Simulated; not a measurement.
# C_i (10-fold void) in C (Fd-3m), charge +2, part 2 of 2

One charge state (+2) of a self-interstitial in C (Fd-3m), run in a cell of 128 host atoms with 1 C put in.

Plane-wave PAW DFT, PBEsol; relaxation and single points of a defect supercell at fixed charge in a uniform background.

So far. Step 2 (Relaxing the atoms, PBEsol): Among the atoms that came to bonding distance: C56–C129 1.29 Å (from 1.78).

### 3. Single point on the relaxed structure

Level of this step: plane-wave PAW DFT, PBEsol; single point of a charged defect supercell on the structure relaxed with PBEsol.

The relaxed structure is kept and the sampling changed to a 2×2×2 shifted mesh. This run also reports how far each state near the gap is spread, and the spin density at the nuclei.

The sampling is now a 2×2×2 shifted mesh.

The input, qp2_M2.point/input.yaml:

```yaml
crystal:
  checkpoint: "../qp2_M2.relax.run"
  host: checkpoint
total_charge: 2
basis:
  ecutwfc: 420
  xc_grid: 2
hamiltonian:
  xc: pbesol
kpoints:
  mp_grid: { grid: [2, 2, 2], shift: [0.5, 0.5, 0.5] }
magnetization:
  spin_polarized: true
  initial_magnetization: 2
  spin_locking: { lock_magnetization: hard }
scf:
  occupations: { method: fermi_dirac, width: 0.01 }
  max_iter: 80
output:
  forces: true
  eigenvalues: true
  charged_corrections:
    epsilon: 5.87
    static_epsilon: 5.87
    defect_position: [0.1875, 0.6875, 0.6875]
  eigenstates: { localisation: true }
  populations: true
  efg: {}
checkpoint:
  read: "../qp2_M2.relax.run"
  write: "../qp2_M2.point.run"
  compress: false
  write_wavefunctions: false
  write_every: 100000
```

Launch:

```console
$ dft run input.yaml --threads 8 --pin off --max-ram 22609MiB --backend cpu --events-out ev --progress --plain --runs-dir out
```

Numbers of over 12 decimals in the logs are rounded to 6 here.

Output:

```text
[...]
crystal.checkpoint: the structure is that of <dir>, a `relax` run, at its step 14: its result, under pbesol at a charge of 2 e; 129 atoms read, 0 with a starting moment; crystal.structure_sha256 for this input is
[...]
Crystal: 129 atoms, lattice volume = 718.125 Å³
Basis set: ecut = 420 eV, 14163 PW (Γ), exchange–correlation on 144×144×144 points (8 copies of the dense FFT grid, shifted against one another)
Bands: 387, of which v1, the nominal top of the filled ones, is band 257 counted from 1 (256 counted from 0)
Symmetry: 1 space group operations
[...]
k-points: 4 of 8 (time reversal used)
[...]
Stability of the state it starts from, as read at its close in the collinear treatment: not read negative (Ritz values of 1 − χ₀K, real part plus size of imaginary part, from 1.0 to 1.4, by its mixing steps under no symmetry); [...]
Starting moments: Σ|m| = 2 μB on 129 of 129 sites; this step starts from the density that it was given
[...]
iter 1 solved again at ethr=6.73e-6 eV; its pass at ethr=3.10e-3 eV (dr2=3.46e-2 eV) is discarded
[...]
SCF iter   9: F=-31836.596187 eV  HF=-31836.596187 eV  |F-HF|=1.40e-9  |Δ(HF+E_count)|=   2.93e-9  Δρ=5.34e-7 (↑5.34e-7 ↓1.18e-7)  dr2=2.28e-9  dr2_m=5.06e-10  M=2.000 μB ∫|m|=2.039 μB  ethr=1.19e-11  ⟨swp⟩=3.0  Hψ=6150  notcnv=0
SCF 1 converged in 9 iterations: F = -31836.596187 eV  dr2 = 2.28e-9
[...]
SCF converged after 9 iterations
[...]
Magnetization: 2.0000 μB (258.0000 up, 256.0000 down)
Absolute magnetization: 2.0391 μB (∫|ρ↑−ρ↓|, with the PAW one-centre terms)
[...]
Per-site moments (μB) at R_I (Å): [(0.00533691, 0.632463), (0.00588259, 0.632713), (0.00636196, 0.633026), [... 126 left out ...]
Free energy (F): -31836.596187 eV
[...]
Internal energy: -31836.594655 eV  (E = F + TS)
E sigma→0 (E₀):  -31836.595421 eV
Entropy (-TS):   -0.001531 eV (-0.012 meV/atom)
Fermi energy:    13.651697 (↑ 14.380551, ↓ 13.075903) eV
[...]
--- Forces (eV/Å), atoms counted from 1 ---
  atom   1  C     -0.06790447     0.16336572     0.01591279
  atom   2  C      0.07684578    -0.16964901    -0.00586897
  [... 21 atoms left out ...]
  atom  24  C      0.04043451    -0.06005051    -0.00627689
  [... 5 atoms left out ...]
  atom  30  C      0.04640526    -0.11532576    -0.01895490
  atom  31  C     -0.06949796     0.10343858     0.00402755
  atom  32  C      0.05652572    -0.06116625    -0.10123116
  [... 21 atoms left out ...]
  atom  54  C      0.02397837    -0.07787788    -0.06587559
  atom  55  C     -0.08341035    -0.08005902     0.02238192
  [... 5 atoms left out ...]
  atom  61  C     -0.04380424     0.10272272     0.01143561
  atom  62  C      0.06374806    -0.07683332    -0.01373076
  atom  63  C      0.03004040     0.06289681     0.18248350
  [... 65 atoms left out ...]
  atom 129  C     -0.09522430     0.17070742    -0.12065067
  max |Σ_I F_I| component: 3.22e-5 eV/Å
--- PAW observables at the nuclei: V_zz in 10²¹ V/m², potentials from the cell's mean, atoms counted from 1 ---
  [... 46 lines on atoms farther from the defect left out ...]
  atom  24  C  V_zz =    -0.628935   η = 0.0953   by run symmetry: allowed
            electrostatic potential = -419.342647 V   contact ρ = 859.325411 e/Å³   contact ρ_s (e/Å³): all electrons +0.136423, valence +0.169432
  [... 10 lines on atoms farther from the defect left out ...]
  atom  30  C  V_zz =    +0.228870   η = 0.9585   by run symmetry: allowed
[...]
atom  31  C  V_zz =    -0.460882   η = 0.8878   by run symmetry: allowed
[...]
atom  32  C  V_zz =    +0.758415   η = 0.4611   by run symmetry: allowed
[...]
atom  54  C  V_zz =    +0.817658   η = 0.5874   by run symmetry: allowed
[...]
atom  55  C  V_zz =    -0.828123   η = 0.4244   by run symmetry: allowed
[...]
atom  61  C  V_zz =    -0.455481   η = 0.9418   by run symmetry: allowed
[...]
atom  62  C  V_zz =    -0.514244   η = 0.3362   by run symmetry: allowed
[...]
atom  63  C  V_zz =    -0.797710   η = 0.4048   by run symmetry: allowed
[...]
atom 129  C  V_zz =    +4.929276   η = 0.6542   by run symmetry: allowed
[...]
--- Charged-cell corrections in eV (Makov–Payne, q = +2.000 e, ε = 5.870) ---
[...]
E_corr1          = +1.582401  (monopole, q²α_M/2εL)
[...]
--- Band table (eV; the first three rows and the last of 8) ---
[...]
[... further k-points left out ...]
--- Löwdin populations: 129 sites ---
  site symbol       q [e]    m [muB]
     0      C      3.9744     0.0081
     1      C      3.9738     0.0089
  [... 21 atoms left out ...]
    23      C      3.9620     0.0341
  [... 5 atoms left out ...]
    29      C      3.9771     0.0089
    30      C      3.9822     0.0093
    31      C      3.9557     0.0090
  [... 21 atoms left out ...]
    53      C      3.9558     0.0078
    54      C      3.9609     0.0130
  [... 5 atoms left out ...]
    60      C      3.9823     0.0090
    61      C      3.9613     0.0343
    62      C      3.9625     0.0126
  [... 65 atoms left out ...]
   128      C      3.8411     0.3775
  spilling = 0.003345 (of n_electrons = 514.000000)
```

It took 2.9 min on 8 threads of Arm Neoverse V2, shared host; peak memory 9.3 GiB.

Under PBEsol at a 2×2×2 shifted mesh the largest force component on this structure is 0.27 eV/Å, so it isn't at rest in these settings.

From eigenstates.tsv, first k-point; energies on the run's zero. The participation number counts the atoms that a state is spread over, of 129; bands count from 0.

```
spin  band  energy (eV)  occupation  participation  largest share on  share
down   249       12.020        1.00          106.5               C69   0.02
down   250       12.030        1.00          109.0               C76   0.02
down   251       12.148        1.00          114.6               C55   0.02
down   252       12.271        1.00          121.7              C108   0.01
down   253       12.449        1.00          125.3              C123   0.01
down   254       12.806        1.00          123.7               C99   0.01
down   255       13.283        0.00          123.2                C3   0.01
down   256       13.481        0.00          125.5              C107   0.01
down   257       14.825        0.00            6.9               C56   0.27
down   258       15.230        0.00            7.0              C129   0.27
down   259       17.973        0.00          112.3               C56   0.02
  up   252       12.241        1.00          121.1              C108   0.01
  up   253       12.416        1.00          125.0              C123   0.01
  up   254       12.782        1.00          122.5               C56   0.01
  up   255       13.235        1.00          118.5              C129   0.02
  up   256       13.441        1.00          125.4              C107   0.01
  up   257       14.047        1.00            7.8               C56   0.24
  up   258       14.546        0.00            7.3              C129   0.25
  up   259       17.936        0.00           98.2               C56   0.03
  up   260       17.987        0.00          111.9               C55   0.02
  up   261       18.175        0.00          121.5               C18   0.01
  up   262       18.203        0.00          120.2              C116   0.01
```

Valence electrons by atom (Löwdin), nearest atoms first, with the excess over far atoms of the same element, which can also hold differences between inequivalent host sites (the log counts sites from 0):

```
atom  distance from the centre (Å)  electrons  excess
C129                          1.12      3.841  -0.132
 C55                          1.49      3.961  -0.012
 C63                          1.50      3.963  -0.011
 C61                          1.60      3.982   0.009
 C31                          1.60      3.982   0.009
 C54                          1.81      3.956  -0.018
 C32                          1.81      3.956  -0.018
 C30                          1.83      3.977   0.004
```

The largest moments in the atoms' spheres: C129 0.13, C56 0.13, C88 0.02, C62 0.02, C24 0.02, C42 0.02 μB.

Contact couplings A = (2/3) μ0 ge μB gN μN ρs / (2S h), for each element's most abundant magnetic isotope:

```
atom  isotope  distance from the centre (Å)  contact spin density (e/Å³)  A (MHz)
 C24      13C                          1.85                        0.136     11.4
 C62      13C                          1.84                        0.133     11.1
 C88      13C                          4.07                        0.133     11.1
 C42      13C                          4.08                        0.130     10.8
 C49      13C                          3.14                        0.122     10.2
 C63      13C                          1.50                        0.114      9.5
 C87      13C                          3.14                        0.113      9.4
 C55      13C                          1.49                        0.111      9.3
C129      13C                          1.12                        0.106      8.9
 C56      13C                          2.41                       0.0998      8.3
```

From the caveats of place-levels on the PBEsol run of this state at a 2×2×2 shifted mesh, each cut to its opening words:

- charge +2 (2 μB): it parts from the run at its places by a charge that spreads by about 1.8 Å along one vector (1.4 Å or more is wide), by its potential at epsilon 5.87, taken [...]
- charge +2 (2 μB): its displacements don't fall off away from the defect: farther atoms stand 0.013 Å off the host's places
- charge +2 (2 μB): its moments are held at its close (magnetization.spin_locking), by a field of 0.576 eV a Bohr magneton, and its energy and levels are of the state that this [...]

### 4. Summary of results

```
charge                                                                 : +2
total moment                                                           : 2.00 μB, locked in the input
energy over the lowest state of this charge, uncorrected               : 0.78 eV
energy gained in the first finished relaxation of this state as set up : 16.56 eV, from the start as set up
largest displacement from the places given at the start                : 1.12 Å
neighbours of C129                                                     : C 1.29, C 1.40, C 1.41, C 2.17, C 2.18, C 2.18, C 2.18, C 2.21, C 2.22 Å
states at the filling edge                                             : filled in part
```

In words: At charge +2 the cell relaxes by 16.56 eV from its start (a figure that depends in part on that start) in its first finished relaxation; after the last one (PBEsol) atoms stand up to 1.12 Å from the places given at the start. place-levels (PBEsol) holds charge +2 at 0 μB (lowest) and 2 μB (0.40 eV over the lowest), and puts (+2/+1) at 0.00 eV (with band filling) above the valence top, with a gap of 4.02 eV. Another run of this charge, with another spin or start, lies 0.78 eV lower under PBEsol at a 2×2×2 shifted mesh, so this is not the ground state. The energy fell by 16.560 eV from the randomly displaced start; against the sites as typed, C129 ends farthest off, by 1.12 Å, once the mean shift is taken out. C129 ends 1.12 Å from where it was put, so the defect's name tells the start alone. Under PBEsol at a 2×2×2 shifted mesh, some levels at the filling edge are filled in part, under a smearing of 0.01 eV. Under PBEsol the spin or a carrier reads as spread out; as far as it is, those hyperfine couplings shrink as the cell grows and aren't those of a centre alone. Keep in mind: PBEsol makes the gap too small and tends to spread out bound carriers; force components of up to 0.27 eV/Å remain in a run at the final settings.

[Logs are printed without paths, hosts, clocks, repeated set-up lines and the standing remarks that a program may print on its own settings, such as how far it seeks lower states.]

[Hosts, paths, dates, database ids (printed as entryN), source tags and the programs' standing remarks are cut or masked in the printed files.]

[A defect's name tells the site on which it was built; relaxed atoms can leave that site.]

[For some hosts the program warned that the k-mesh of the response run may be too coarse for force constants and the static dielectric constant; such warnings are not shown here.]
